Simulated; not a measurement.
# FePt (Tetraferroplatinum): which magnetic order is lowest, part 2 of 2

Does FePt (Tetraferroplatinum) prefer parallel or opposed moments?

Plane-wave spin-polarised DFT; first run at PBE; each input names its own settings.

So far, largest site moment (μB): step 2 (order 1, typed as ferro +) 2.97; step 3 (run 2 (antiferro q=(0,1/2,0) +−)) 2.93; step 4 (run 3 (antiferro q=(0,0,1/2) +−)) 2.96; step 5 (run 4 (antiferro q=(0,1/2,1/2) +−)) 2.94.

### 6. Run 5 (antiferro q=(1/2,1/2,0) +−)

Level of this step: PBE; plane-wave spin-polarised DFT, collinear, PAW, self-consistent single point; PAW set soft_1.

The cell is doubled to 4 atoms to hold this order.

This run holds the same structure in another cell (a 2.724 → 5.447 Å, b 5.447 → 3.852 Å, c 4.610 → 3.720 Å, α 53.8 → 90.0°, γ 90.0 → 45.0°).

The input, input.yaml:

```yaml
crystal:
  lattice:
    - [5.447, 0.0, 0.0]
    - [2.7235, 2.7235, 0.0]
    - [0.0, 0.0, 3.72]
  atoms:
    - { symbol: Fe, position: [0.0, 0.0, 0.0], spin: 2.8 }
    - { symbol: Fe, position: [0.5, 0.0, 0.0], spin: -2.8 }
    - { symbol: Pt, position: [0.0, 0.5, 0.5] }
    - { symbol: Pt, position: [0.5, 0.5, 0.5] }
magnetization:
  spin_polarized: true
kpoints:
  mp_grid: { grid: [6, 12, 12] }
hamiltonian:
  xc: pbe
  pseudopotentials: { kind: paw, paw: { folder: soft_1 } }
scf:
  occupations: { method: fermi_dirac, width: 0.05 }
  lower_state_search: "off"
checkpoint:
  write: ground.run
  compress: false
  write_wavefunctions: false
  write_every: 100000
```

On the command line:

```sh
$ dft run input.yaml --threads 4 --pin off --max-ram 8192MiB --backend cpu --events-out ev --progress --plain --runs-dir out
```

Numbers of over 12 decimals in the logs are rounded to 6 here.

Output:

```text
[...]
Crystal: 4 atoms, lattice volume = 55.186 Å³
Basis set: ecut = 420 eV, 1077 PW (Γ)
Bands: 45, of which v1, the nominal top of the filled ones, is band 34 counted from 1 (33 counted from 0)
Symmetry: 16 space group operations
[...]
k-points: 112 of 864
[...]
Starting moments: Σ|m| = 5.6 μB on 2 of 4 sites
[...]
Absolute magnetization: 5.7327 μB (∫|ρ↑−ρ↓|, with the PAW one-centre terms)
[...]
Per-site moments (μB) at R_I (Å): [(2.752733, 1.104416), (-2.752733, 1.104416), (3.6238981159295155e-16, 1.104416), (-3.6238981159295155e-16, 1.104416)]
Free energy (F): -34010.754057 eV
[...]
Internal energy: -34010.704390 eV  (E = F + TS)
E sigma→0 (E₀):  -34010.729224 eV
Entropy (-TS):   -0.049668 eV (-12.417 meV/atom)
Fermi energy:    20.863357 eV
[...]
[key lines of the parts left out:]
SCF converged after 17 iterations
Magnetization: 0.0000 μB (34.0000 up, 34.0000 down)
```

It took 8.1 s on 4 threads of Arm Neoverse V1, shared host; peak memory 0.59 GiB; 31 s of CPU time.

The run ends antiferromagnetic, with moments up to 2.75 μB, 138 meV an atom above the first run in free energy.

### 7. Order 6, typed as antiferro q=(1/2,1/2,1/2) +−

This order needs a doubled cell of 4 atoms.

This run holds the same structure in another cell (c 3.720 → 4.610 Å, α 90.0 → 65.3°, β 90.0 → 53.8°).

input.yaml, the sections that differ from step 6:

```yaml
crystal:
  lattice:
    - [5.447, 0.0, 0.0]
    - [2.7235, 2.7235, 0.0]
    - [2.7235, 0.0, 3.72]
  atoms:
    - { symbol: Fe, position: [0.0, 0.0, 0.0], spin: 2.8 }
    - { symbol: Fe, position: [0.5, 0.0, 0.0], spin: -2.8 }
    - { symbol: Pt, position: [0.75, 0.5, 0.5] }
    - { symbol: Pt, position: [0.25, 0.5, 0.5] }
# magnetization, kpoints, hamiltonian, scf, checkpoint: as in step 6
```

Output:

```text
[...]
Crystal: 4 atoms, lattice volume = 55.186 Å³
Basis set: ecut = 420 eV, 1081 PW (Γ)
Bands: 45, of which v1, the nominal top of the filled ones, is band 34 counted from 1 (33 counted from 0)
Symmetry: 16 space group operations
[...]
k-points: 100 of 864
[...]
Starting moments: Σ|m| = 5.6 μB on 2 of 4 sites
[...]
Absolute magnetization: 6.2234 μB (∫|ρ↑−ρ↓|, with the PAW one-centre terms)
[...]
Per-site moments (μB) at R_I (Å): [(2.944184, 1.104416), (-2.944184, 1.104416), (1.8344963737495513e-17, 1.104416), (-1.83449637374955e-17, 1.104416)]
Free energy (F): -34011.195306 eV
[...]
Internal energy: -34011.163492 eV  (E = F + TS)
E sigma→0 (E₀):  -34011.179399 eV
Entropy (-TS):   -0.031814 eV (-7.954 meV/atom)
Fermi energy:    20.811504 eV
[...]
[key lines of the parts left out:]
SCF converged after 21 iterations
Magnetization: 0.0000 μB (34.0000 up, 34.0000 down)
```

Run time: 7.7 s. Hardware: 4 threads; peak memory 0.57 GiB; 29 s of CPU time.

The run ends antiferromagnetic, with moments up to 2.94 μB, 27.8 meV an atom above the first run in free energy.

### 8. Ranking

Lowest of the starts tried; no proof of the ground state. Ranking, by row:

| typed order | final state | order kept | energy over the lowest (meV an atom) | energy (meV a magnetic atom) | largest moment (μB) | net moment (μB a cell) | atoms |
| --- | --- | --- | --- | --- | --- | --- | --- |
| ferro + | ferromagnetic | yes | 0 | 0 | 2.969 | 3.306 | 2 |
| antiferro q=(0,0,1/2) +- | antiferromagnetic | yes | 0.615 | 1.23 | 2.963 | 0 | 4 |
| antiferro q=(0,1/2,0) +- | antiferromagnetic | yes | 9.242 | 18.48 | 2.927 | 0 | 4 |
| antiferro q=(1/2,1/2,1/2) +- | antiferromagnetic | yes | 27.8 | 55.6 | 2.944 | 0 | 4 |
| antiferro q=(0,1/2,1/2) +- | antiferromagnetic | yes | 100.6 | 201.3 | 2.937 | 0 | 4 |
| antiferro q=(1/2,1/2,0) +- | antiferromagnetic | yes | 138.1 | 276.2 | 2.753 | 0 | 4 |

### 9. Check by the couplings

Couplings from a run on the lowest state (constrained moments), the nearest shells, then any above a tenth of the largest J:

| pair | distance (Å) | mean J (meV) | range within the shell (meV) |
| --- | --- | --- | --- |
| Fe–Fe | 2.72 | 12.0 | 0 |
| Fe–Fe | 3.72 | 3.26 | 0 |
| Fe–Fe | 3.85 | 13.3 | 0 |
| Fe–Fe | 4.61 | 3.43 | 0 |
| Fe–Fe | 5.35 | -7.12 | 0 |
| Fe–Fe | 5.45 | -0.900 | 0 |
| Fe–Fe | 6.09 | 0.0190 | 0 |
| Fe–Fe | 6.60 | 0.681 | 0 |
| Fe–Fe | 8.17 | 2.84 | 0 |
| Fe–Fe | 10.89 | -1.95 | 0 |

With E = −Σ J e·e over ordered pairs, summed pair by pair out to 11.81 Å, the orders cost (meV a magnetic atom):

| typed order | self-consistent | from the couplings |
| --- | --- | --- |
| ferro + | 0.0 | 0.0 |
| antiferro q=(0,0,1/2) +- | 1.2 | -33.0 |
| antiferro q=(0,1/2,0) +- | 18.5 | 82.0 |
| antiferro q=(1/2,1/2,1/2) +- | 55.6 | 66.3 |
| antiferro q=(0,1/2,1/2) +- | 201.3 | 203.1 |
| antiferro q=(1/2,1/2,0) +- | 276.2 | 204.7 |

### 10. Results

| Item | Value |
| --- | --- |
| lowest state found | ferromagnetic (typed ferro +) |
| largest site moment in that state | 2.97 μB |
| net moment a cell in that state | 3.31 μB |
| next state | antiferromagnetic, 1.23 meV a magnetic atom higher |

In words: Of the runs that finished, the ferromagnetic state from the start «ferro +» lies lowest, with moments up to 2.97 μB, 1.2 meV a magnetic atom below the next, an antiferromagnetic state. The two lowest states lie so close that the mesh, the functional or spin–orbit coupling could swap them. A coupling run on the lowest state with moments reads a negative rotation (-50 meV a cell at q = (0.00, 0.00, -0.50) of its cell, a point of a coarse mesh), so another order, collinear or not, may lie lower; for orders in the ranking the self-consistent energies outweigh this reading. The couplings rank the orders otherwise than the self-consistent runs; why was not tested. These are free energies at a smearing of 0.05 eV; extrapolated to zero width the step to the next state is 1.96 meV a magnetic atom.

**Limits.** Only free energies at a smearing of 0.05 eV are compared; with states at the Fermi level the differences shift at zero width. Only 6 distinct end states were reached, which is no proof of the ground state: further patterns and wavevectors are not in the ranking. The cell is a database entry; whether it is the phase that this substance takes at low temperature was not checked, so the results belong to this structure alone. The self-consistent state leaves out spin–orbit coupling, though moments sit on 4d or 5d atoms. The program's own search for lower states was off in the run that this rests on.

[Logs and program files are shortened in this print: banners, set-up blocks, solver, clock and traceback lines can be left out without a mark of their own.]

[Logs are printed without paths, hosts, clocks, repeated set-up lines and the standing remarks that a program may print on its own settings, such as how far it seeks lower states.]

[Hosts, paths, dates, database ids (printed as entryN), source tags and the programs' standing remarks are cut or masked in the printed files.]

[Where a cell is said to come from a database of computed structures, the database is the Materials Project.]
